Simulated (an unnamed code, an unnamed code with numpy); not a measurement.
# CaGaSiH: doping and the phonons, part 2 of 2

Aim: how do added electrons or holes change the phonons of CaGaSiH?

unnamed code; DFT PBEsol, scalar-relativistic, plane waves, PAW.

So far: The starting structure; Run at the given cell; Ground state, charge -0.4 e/cell; Phonons, charge -0.4 e/cell.

### 5. Self-consistent run, charge -0.16 e/cell

Contents of input.yaml:

```yaml
crystal:
  lattice:
    - [4.0911002717, 0.0, 0.0]
    - [-2.0455501358, 3.5429967647, 0.0]
    - [0.0, 0.0, 4.7628]
  atoms:
    - { symbol: Ca, position: [0.3333333333, 0.6666666667, -0.0018799192] }
    - { symbol: Ga, position: [0.0, 0.0, 0.5564226651] }
    - { symbol: Si, position: [0.6666666667, 0.3333333333, 0.4350671617] }
    - { symbol: H, position: [0.0, 0.0, 0.9258900925] }
total_charge: -0.16
kpoints:
  mp_grid: { grid: [9, 9, 8] }
hamiltonian:
  xc: pbesol
scf:
  occupations: { method: fermi_dirac, width: 0.1 }
  n_extra_bands: 10
output:
  forces: true
  stress: true
  eigenvalues: true
  populations: true
```

On the command line:

```sh
> dft run input.yaml --threads 4 --pin off --max-ram 8192MiB --backend cpu --events-out ev --progress --plain --runs-dir out
```

Numbers of over 12 decimals in the logs are rounded to 6 here.

What it wrote:

```text
[...]
Crystal: 4 atoms, lattice volume = 69.036 Å³
Basis set: ecut = 420 eV, 1347 PW (Γ), exchange–correlation on 60×60×64 points (8 copies of the dense FFT grid, shifted against one another)
Bands: 25, of which v1, the nominal top of the filled ones, is band 14 counted from 1 (13 counted from 0)
Symmetry: 6 space group operations
[...]
k-points: 81 of 648 (time reversal used)
[...]
k-point 2: bands = [... 10 lower, 1.9420, 6.8498, 7.2917, 7.2917, 9.2459, 9.7880, 9.7880, 10.8139, ... 7 higher]
  k-point 80: bands = [... 10 lower, 0.4867, 3.0908, 4.1079, 5.9049, 9.3738, 11.4471, 11.5224, 11.7493, ... 7 higher]
--- Löwdin populations: 4 sites ---
  site symbol       q [e]
     0     Ca      8.2727
     1     Ga     13.5955
     2     Si      4.6493
     3      H      1.2855
  spilling = 0.012677 (of n_electrons = 28.160000)
[key lines of the parts left out:]
SCF converged after 8 iterations
Free energy (F): -6174.407290 eV
Fermi energy:    8.488833 eV
P = ⅓ Tr σ = -3.8479 GPa (-38.479 kbar)
```

It took 4.1 s on 4 threads of Arm Neoverse V2, shared host; peak memory 0.49 GiB; 15 s of CPU time.

### 6. Phonons, charge -0.16 e/cell

Edit input.yaml of step 5 so:

```diff
@@ -19,5 +19,4 @@
 output:
-  forces: true
-  stress: true
   eigenvalues: true
-  populations: true
+phonons:
+  method: dfpt
```

What it wrote:

```text
[...]
Crystal: 4 atoms, lattice volume = 69.036 Å³
Basis set: ecut = 420 eV, 1347 PW (Γ), exchange–correlation on 60×60×64 points (8 copies of the dense FFT grid, shifted against one another)
Bands: 25, of which v1, the nominal top of the filled ones, is band 14 counted from 1 (13 counted from 0)
Symmetry: 6 space group operations
k-points: 185 of 648 (irreducible under 2 space group operations, time reversal used)
[...]
k-point 1: bands = [... 10 lower, 2.7288, 6.0420, 7.1214, 7.1214, 8.9990, 10.3036, 10.3036, 11.2852, ... 7 higher]
  k-point 2: bands = [... 10 lower, 1.9420, 6.8498, 7.2919, 7.2919, 9.2460, 9.7881, 9.7881, 10.8138, ... 7 higher]
  k-point 184: bands = [... 10 lower, 1.6278, 3.1721, 4.8580, 6.0513, 10.1449, 10.6164, 11.1575, 11.7821, ... 7 higher]
[...]
ASR residual: 1.781e-4 → 0.000e0 eV/Å²; symmetrization residual: 1.015e-5 eV/Å²
  ASR residual per site (eV/Å²): 1.78e-4 1.00e-5 1.62e-5 3.14e-5
[...]
[key lines of the parts left out:]
SCF converged after 12 iterations
Free energy (F): -6174.407290 eV
Fermi energy:    8.488881 eV
```

Wall time 57 s (4 threads); peak memory 1.1 GiB.

### 7. Ground state, charge -0.04 e/cell

Edit input.yaml of step 6 so:

```diff
@@ -10,3 +10,3 @@
     - { symbol: H, position: [0.0, 0.0, 0.9258900925] }
-total_charge: -0.16
+total_charge: -0.04
 kpoints:
@@ -19,4 +19,5 @@
 output:
+  forces: true
+  stress: true
   eigenvalues: true
-phonons:
-  method: dfpt
+  populations: true
```

What it wrote:

```text
[...]
Crystal: 4 atoms, lattice volume = 69.036 Å³
Basis set: ecut = 420 eV, 1347 PW (Γ), exchange–correlation on 60×60×64 points (8 copies of the dense FFT grid, shifted against one another)
Bands: 25, of which v1, the nominal top of the filled ones, is band 14 counted from 1 (13 counted from 0)
Symmetry: 6 space group operations
[...]
k-points: 81 of 648 (time reversal used)
[...]
k-point 2: bands = [... 10 lower, 1.9824, 6.8846, 7.3116, 7.3116, 9.2686, 9.8070, 9.8070, 10.8405, ... 7 higher]
  k-point 80: bands = [... 10 lower, 0.5069, 3.1247, 4.1266, 5.9484, 9.4128, 11.4621, 11.5344, 11.7649, ... 7 higher]
--- Löwdin populations: 4 sites ---
  site symbol       q [e]
     0     Ca      8.2670
     1     Ga     13.5494
     2     Si      4.6257
     3      H      1.2795
  spilling = 0.011353 (of n_electrons = 28.040000)
[key lines of the parts left out:]
SCF converged after 8 iterations
Free energy (F): -6175.411864 eV
Fermi energy:    8.214327 eV
P = ⅓ Tr σ = -2.7017 GPa (-27.017 kbar)
```

Run time: 4.1 s. Hardware: 4 threads; peak memory 0.49 GiB.

### 8. Phonons, charge -0.04 e/cell

Edit input.yaml of step 7 so:

```diff
@@ -19,5 +19,4 @@
 output:
-  forces: true
-  stress: true
   eigenvalues: true
-  populations: true
+phonons:
+  method: dfpt
```

What it wrote:

```text
[...]
Crystal: 4 atoms, lattice volume = 69.036 Å³
Basis set: ecut = 420 eV, 1347 PW (Γ), exchange–correlation on 60×60×64 points (8 copies of the dense FFT grid, shifted against one another)
Bands: 25, of which v1, the nominal top of the filled ones, is band 14 counted from 1 (13 counted from 0)
Symmetry: 6 space group operations
k-points: 185 of 648 (irreducible under 2 space group operations, time reversal used)
[...]
k-point 1: bands = [... 10 lower, 2.7677, 6.0772, 7.1425, 7.1425, 9.0248, 10.3219, 10.3219, 11.3084, ... 7 higher]
  k-point 2: bands = [... 10 lower, 1.9824, 6.8846, 7.3118, 7.3118, 9.2687, 9.8070, 9.8070, 10.8404, ... 7 higher]
  k-point 184: bands = [... 10 lower, 1.6607, 3.1974, 4.8772, 6.0936, 10.1783, 10.6341, 11.1817, 11.7971, ... 7 higher]
[...]
ASR residual: 5.387e-5 → 0.000e0 eV/Å²; symmetrization residual: 8.355e-6 eV/Å²
  ASR residual per site (eV/Å²): 5.39e-5 3.27e-5 1.35e-5 2.62e-5
[...]
[key lines of the parts left out:]
SCF converged after 12 iterations
Free energy (F): -6175.411864 eV
Fermi energy:    8.214386 eV
```

Elapsed: 56 s, on 4 threads; peak memory 1 GiB.

### 9. Ground state, charge 0 e/cell

Edit input.yaml of step 8 so:

```diff
@@ -10,3 +10,2 @@
     - { symbol: H, position: [0.0, 0.0, 0.9258900925] }
-total_charge: -0.04
 kpoints:
@@ -19,4 +18,5 @@
 output:
+  forces: true
+  stress: true
   eigenvalues: true
-phonons:
-  method: dfpt
+  populations: true
```

What it wrote:

```text
[...]
Crystal: 4 atoms, lattice volume = 69.036 Å³
Basis set: ecut = 420 eV, 1347 PW (Γ), exchange–correlation on 60×60×64 points (8 copies of the dense FFT grid, shifted against one another)
Bands: 24, of which v1, the nominal top of the filled ones, is band 14 counted from 1 (13 counted from 0)
Symmetry: 6 space group operations
[...]
k-points: 81 of 648 (time reversal used)
[...]
k-point 2: bands = [... 10 lower, 1.9961, 6.8961, 7.3174, 7.3174, 9.2757, 9.8134, 9.8134, 10.8511, ... 6 higher]
  k-point 80: bands = [... 10 lower, 0.5124, 3.1363, 4.1317, 5.9629, 9.4263, 11.4686, 11.5398, 11.7726, ... 6 higher]
--- Löwdin populations: 4 sites ---
  site symbol       q [e]
     0     Ca      8.2654
     1     Ga     13.5346
     2     Si      4.6168
     3      H      1.2773
  spilling = 0.010927 (of n_electrons = 28.000000)
[key lines of the parts left out:]
SCF converged after 7 iterations
Free energy (F): -6175.736099 eV
Fermi energy:    7.929909 eV
P = ⅓ Tr σ = -2.3130 GPa (-23.130 kbar)
```

Wall time 3.4 s (4 threads); peak memory 0.48 GiB.

### 10. Phonons, charge 0 e/cell

Edit input.yaml of step 9 so:

```diff
@@ -18,5 +18,4 @@
 output:
-  forces: true
-  stress: true
   eigenvalues: true
-  populations: true
+phonons:
+  method: dfpt
```

What it wrote:

```text
[...]
Crystal: 4 atoms, lattice volume = 69.036 Å³
Basis set: ecut = 420 eV, 1347 PW (Γ), exchange–correlation on 60×60×64 points (8 copies of the dense FFT grid, shifted against one another)
Bands: 24, of which v1, the nominal top of the filled ones, is band 14 counted from 1 (13 counted from 0)
Symmetry: 6 space group operations
k-points: 185 of 648 (irreducible under 2 space group operations, time reversal used)
[...]
k-point 1: bands = [... 10 lower, 2.7807, 6.0889, 7.1487, 7.1487, 9.0327, 10.3279, 10.3279, 11.3181, ... 6 higher]
  k-point 2: bands = [... 10 lower, 1.9960, 6.8960, 7.3174, 7.3174, 9.2756, 9.8134, 9.8134, 10.8511, ... 6 higher]
  k-point 184: bands = [... 10 lower, 1.6712, 3.2054, 4.8824, 6.1077, 10.1900, 10.6408, 11.1915, 11.8038, ... 6 higher]
[...]
ASR residual: 1.322e-5 → 0.000e0 eV/Å²; symmetrization residual: 6.635e-6 eV/Å²
  ASR residual per site (eV/Å²): 1.19e-5 1.32e-5 3.04e-6 7.58e-6
[...]
[key lines of the parts left out:]
SCF converged after 10 iterations
Free energy (F): -6175.736099 eV
Fermi energy:    7.929890 eV
```

The job ended after 52 s (4 threads; peak memory 1 GiB).

### 11. Self-consistent run, charge 0.04 e/cell

Edit input.yaml of step 10 so:

```diff
@@ -10,2 +10,3 @@
     - { symbol: H, position: [0.0, 0.0, 0.9258900925] }
+total_charge: 0.04
 kpoints:
@@ -18,4 +19,5 @@
 output:
+  forces: true
+  stress: true
   eigenvalues: true
-phonons:
-  method: dfpt
+  populations: true
```

What it wrote:

```text
[...]
Crystal: 4 atoms, lattice volume = 69.036 Å³
Basis set: ecut = 420 eV, 1347 PW (Γ), exchange–correlation on 60×60×64 points (8 copies of the dense FFT grid, shifted against one another)
Bands: 24, of which v1, the nominal top of the filled ones, is band 14 counted from 1 (13 counted from 0)
Symmetry: 6 space group operations
[...]
k-points: 81 of 648 (time reversal used)
[...]
k-point 2: bands = [... 10 lower, 1.9979, 6.8977, 7.3199, 7.3199, 9.2807, 9.8226, 9.8226, 10.8622, ... 6 higher]
  k-point 80: bands = [... 10 lower, 0.5120, 3.1386, 4.1384, 5.9692, 9.4393, 11.4789, 11.5494, 11.7860, ... 6 higher]
--- Löwdin populations: 4 sites ---
  site symbol       q [e]
     0     Ca      8.2636
     1     Ga     13.5254
     2     Si      4.6000
     3      H      1.2708
  spilling = 0.010738 (of n_electrons = 27.960000)
[key lines of the parts left out:]
SCF converged after 8 iterations
Free energy (F): -6176.044674 eV
Fermi energy:    7.584211 eV
P = ⅓ Tr σ = -1.9237 GPa (-19.237 kbar)
```

The job ended after 3.7 s (4 threads; peak memory 0.48 GiB; 14 s of CPU time).

### 12. Phonons, charge 0.04 e/cell

Edit input.yaml of step 11 so:

```diff
@@ -19,5 +19,4 @@
 output:
-  forces: true
-  stress: true
   eigenvalues: true
-  populations: true
+phonons:
+  method: dfpt
```

What it wrote:

```text
[...]
Crystal: 4 atoms, lattice volume = 69.036 Å³
Basis set: ecut = 420 eV, 1347 PW (Γ), exchange–correlation on 60×60×64 points (8 copies of the dense FFT grid, shifted against one another)
Bands: 24, of which v1, the nominal top of the filled ones, is band 14 counted from 1 (13 counted from 0)
Symmetry: 6 space group operations
k-points: 185 of 648 (irreducible under 2 space group operations, time reversal used)
[...]
k-point 1: bands = [... 10 lower, 2.7810, 6.0926, 7.1519, 7.1519, 9.0385, 10.3367, 10.3367, 11.3286, ... 6 higher]
  k-point 2: bands = [... 10 lower, 1.9979, 6.8977, 7.3200, 7.3200, 9.2808, 9.8226, 9.8226, 10.8621, ... 6 higher]
  k-point 184: bands = [... 10 lower, 1.6712, 3.2093, 4.8885, 6.1135, 10.2016, 10.6498, 11.2027, 11.8142, ... 6 higher]
[...]
ASR residual: 1.715e-5 → 0.000e0 eV/Å²; symmetrization residual: 6.850e-6 eV/Å²
  ASR residual per site (eV/Å²): 1.72e-5 9.33e-6 4.78e-6 1.03e-5
[...]
[key lines of the parts left out:]
SCF converged after 12 iterations
Free energy (F): -6176.044674 eV
Fermi energy:    7.584264 eV
```

Elapsed: 52 s, on 4 threads; peak memory 1 GiB.

### 13. Self-consistent run, charge 0.16 e/cell

Edit input.yaml of step 12 so:

```diff
@@ -10,3 +10,3 @@
     - { symbol: H, position: [0.0, 0.0, 0.9258900925] }
-total_charge: 0.04
+total_charge: 0.16
 kpoints:
@@ -19,4 +19,5 @@
 output:
+  forces: true
+  stress: true
   eigenvalues: true
-phonons:
-  method: dfpt
+  populations: true
```

What it wrote:

```text
[...]
Crystal: 4 atoms, lattice volume = 69.036 Å³
Basis set: ecut = 420 eV, 1347 PW (Γ), exchange–correlation on 60×60×64 points (8 copies of the dense FFT grid, shifted against one another)
Bands: 24, of which v1, the nominal top of the filled ones, is band 14 counted from 1 (13 counted from 0)
Symmetry: 6 space group operations
[...]
k-points: 81 of 648 (time reversal used)
[...]
k-point 2: bands = [... 10 lower, 2.0092, 6.9049, 7.3225, 7.3225, 9.2928, 9.8493, 9.8493, 10.8975, ... 6 higher]
  k-point 80: bands = [... 10 lower, 0.5198, 3.1516, 4.1538, 5.9874, 9.4790, 11.5113, 11.5785, 11.8295, ... 6 higher]
--- Löwdin populations: 4 sites ---
  site symbol       q [e]
     0     Ca      8.2585
     1     Ga     13.4964
     2     Si      4.5458
     3      H      1.2542
  spilling = 0.010244 (of n_electrons = 27.840000)
[key lines of the parts left out:]
SCF converged after 8 iterations
Free energy (F): -6176.931903 eV
Fermi energy:    7.260721 eV
P = ⅓ Tr σ = -0.6728 GPa (-6.728 kbar)
```

Wall time 4 s (4 threads); peak memory 0.48 GiB; 15 s of CPU time.

### 14. Phonons, charge 0.16 e/cell

Edit input.yaml of step 13 so:

```diff
@@ -19,5 +19,4 @@
 output:
-  forces: true
-  stress: true
   eigenvalues: true
-  populations: true
+phonons:
+  method: dfpt
```

What it wrote:

```text
[...]
Crystal: 4 atoms, lattice volume = 69.036 Å³
Basis set: ecut = 420 eV, 1347 PW (Γ), exchange–correlation on 60×60×64 points (8 copies of the dense FFT grid, shifted against one another)
Bands: 24, of which v1, the nominal top of the filled ones, is band 14 counted from 1 (13 counted from 0)
Symmetry: 6 space group operations
k-points: 185 of 648 (irreducible under 2 space group operations, time reversal used)
[...]
k-point 1: bands = [... 10 lower, 2.7879, 6.1047, 7.1567, 7.1567, 9.0527, 10.3613, 10.3613, 11.3619, ... 6 higher]
  k-point 2: bands = [... 10 lower, 2.0092, 6.9049, 7.3226, 7.3226, 9.2929, 9.8493, 9.8493, 10.8974, ... 6 higher]
  k-point 184: bands = [... 10 lower, 1.6738, 3.2211, 4.9018, 6.1312, 10.2370, 10.6768, 11.2386, 11.8468, ... 6 higher]
[...]
ASR residual: 2.254e-5 → 0.000e0 eV/Å²; symmetrization residual: 7.230e-6 eV/Å²
  ASR residual per site (eV/Å²): 2.25e-5 9.57e-6 1.28e-5 8.67e-6
[...]
[key lines of the parts left out:]
SCF converged after 12 iterations
Free energy (F): -6176.931903 eV
Fermi energy:    7.260749 eV
```

Run time: 53 s. Hardware: 4 threads; peak memory 1 GiB.

### 15. Self-consistent run, charge 0.4 e/cell

Edit input.yaml of step 14 so:

```diff
@@ -10,3 +10,3 @@
     - { symbol: H, position: [0.0, 0.0, 0.9258900925] }
-total_charge: 0.16
+total_charge: 0.4
 kpoints:
@@ -19,4 +19,5 @@
 output:
+  forces: true
+  stress: true
   eigenvalues: true
-phonons:
-  method: dfpt
+  populations: true
```

What it wrote:

```text
[...]
Crystal: 4 atoms, lattice volume = 69.036 Å³
Basis set: ecut = 420 eV, 1347 PW (Γ), exchange–correlation on 60×60×64 points (8 copies of the dense FFT grid, shifted against one another)
Bands: 24, of which v1, the nominal top of the filled ones, is band 14 counted from 1 (13 counted from 0)
Symmetry: 6 space group operations
[...]
k-points: 81 of 648 (time reversal used)
[...]
k-point 2: bands = [... 10 lower, 2.0439, 6.9238, 7.3293, 7.3293, 9.3157, 9.9041, 9.9041, 10.9686, ... 6 higher]
  k-point 80: bands = [... 10 lower, 0.5455, 3.1918, 4.1870, 6.0182, 9.5594, 11.5761, 11.6353, 11.9152, ... 6 higher]
--- Löwdin populations: 4 sites ---
  site symbol       q [e]
     0     Ca      8.2486
     1     Ga     13.4380
     2     Si      4.4306
     3      H      1.2266
  spilling = 0.009282 (of n_electrons = 27.600000)
[key lines of the parts left out:]
SCF converged after 9 iterations
Free energy (F): -6178.642980 eV
Fermi energy:    7.026706 eV
P = ⅓ Tr σ = 1.9848 GPa (19.848 kbar)
```

The job ended after 4.2 s (4 threads; peak memory 0.48 GiB; 16 s of CPU time).

### 16. Phonons, charge 0.4 e/cell

Edit input.yaml of step 15 so:

```diff
@@ -19,5 +19,4 @@
 output:
-  forces: true
-  stress: true
   eigenvalues: true
-  populations: true
+phonons:
+  method: dfpt
```

What it wrote:

```text
[...]
Crystal: 4 atoms, lattice volume = 69.036 Å³
Basis set: ecut = 420 eV, 1347 PW (Γ), exchange–correlation on 60×60×64 points (8 copies of the dense FFT grid, shifted against one another)
Bands: 24, of which v1, the nominal top of the filled ones, is band 14 counted from 1 (13 counted from 0)
Symmetry: 6 space group operations
k-points: 185 of 648 (irreducible under 2 space group operations, time reversal used)
[...]
k-point 1: bands = [... 10 lower, 2.8158, 6.1308, 7.1676, 7.1676, 9.0799, 10.4121, 10.4121, 11.4291, ... 6 higher]
  k-point 2: bands = [... 10 lower, 2.0438, 6.9237, 7.3293, 7.3293, 9.3156, 9.9041, 9.9041, 10.9685, ... 6 higher]
  k-point 184: bands = [... 10 lower, 1.6897, 3.2516, 4.9304, 6.1644, 10.3084, 10.7311, 11.3104, 11.9113, ... 6 higher]
[...]
ASR residual: 4.884e-5 → 0.000e0 eV/Å²; symmetrization residual: 6.771e-6 eV/Å²
  ASR residual per site (eV/Å²): 4.88e-5 5.69e-6 3.25e-5 1.00e-5
[...]
[key lines of the parts left out:]
SCF converged after 12 iterations
Free energy (F): -6178.642980 eV
Fermi energy:    7.026684 eV
```

The job ended after 55 s (4 threads; peak memory 1 GiB; 3.4 min of CPU time).

### 17. The series

This step: DFT PBEsol, scalar-relativistic, plane waves, PAW (unnamed code with numpy post-processing).

At the cell of the ground state; adiabatic phonons, no LO-TO term. Series, by row:

| cell charge x on a uniform background (positive: holes) (e/cell) | carriers (cm^-3) | pressure change (GPa) | gap between the band sets (eV) | Fermi level - valence top (eV) | largest force component (eV/Å) | highest Γ mode (cm⁻¹) | lowest optical Γ mode (cm⁻¹) | lowest mode off Γ (cm⁻¹) |
| --- | --- | --- | --- | --- | --- | --- | --- | --- |
| -0.4 | 5.79e21 | -3.772 | 0.2447 | 0.907 | 0.3078 | 1070 | 136 | - |
| -0.16 | 2.32e21 | -1.542 | 0.2354 | 0.5756 | 0.1324 | 1092 | 141.7 | - |
| -0.04 | 5.79e20 | -0.396 | 0.224 | 0.2649 | 0.0357 | 1110 | 143.4 | - |
| 0 | 0 | -0.007 | 0.2202 | - | 0.0066 | 1124 | 144.4 | - |
| 0.04 | 5.79e20 | 0.382 | 0.2309 | -0.3766 | 0.0142 | 1124 | 146.2 | - |
| 0.16 | 2.32e21 | 1.633 | 0.2571 | -0.7028 | 0.0257 | 1115 | 148.5 | - |
| 0.4 | 5.79e21 | 4.29 | 0.3042 | -0.9485 | 0.066 | 1092 | 150.3 | - |

The frequency by cell charge x on a uniform background (positive: holes):

| cell charge x on a uniform background (positive: holes) (e/cell) | highest Γ mode (cm⁻¹) | lowest optical Γ mode (cm⁻¹) |
| --- | --- | --- |
| -0.400 | 1070 | 136 |
| -0.160 | 1092 | 142 |
| -0.040 | 1110 | 143 |
| 0.000 | 1124 | 144 |
| 0.040 | 1124 | 146 |
| 0.160 | 1115 | 148 |
| 0.400 | 1092 | 150 |

### 18. Outcome

| Item | Value |
| --- | --- |
| cell charge x on a uniform background (positive: holes) (e/cell), first and last | -0.4 and 0.4 |
| pressure change (GPa), first and last | -3.772 and 4.29 |
| gap between the band sets (eV), first and last | 0.2447 and 0.3042 |
| Fermi level - valence top (eV), first and last | 0.907 and -0.9485 |
| largest force component (eV/Å), first and last | 0.3078 and 0.066 |
| highest Γ mode (cm⁻¹), first and last | 1070 and 1092 |
| lowest optical Γ mode (cm⁻¹), first and last | 136 and 150.3 |

**Reading.** With electrons at 5.8e21 cm⁻³ the highest zone-centre frequency falls by 4.8 %. With holes at 5.8e21 cm⁻³ the highest zone-centre frequency falls by 2.8 %. The highest zone-centre frequency goes from 1124 to 1092 cm⁻¹ at the last point. Frequencies are ranked by size, not followed by pattern, so where modes cross a single mode can soften far more than these figures show. In the members of the series only the zone centre was solved for the phonons. The ions stay at the places of the neutral crystal. The added charge is neutralised by a uniform background, so no dopant atoms are present, and the pressure of such a cell depends on that convention. Spin–orbit coupling is left out, which can shift and split bands of the heavier elements.

[Launcher and loader lines and one remark on files are left out of these logs.]

[Logs are printed without paths, hosts, clocks, repeated set-up lines and the standing remarks that a program may print on its own settings, such as how far it seeks lower states.]

[Hosts, paths, dates, database ids (printed as entryN), source tags and the programs' standing remarks are cut or masked in the printed files.]
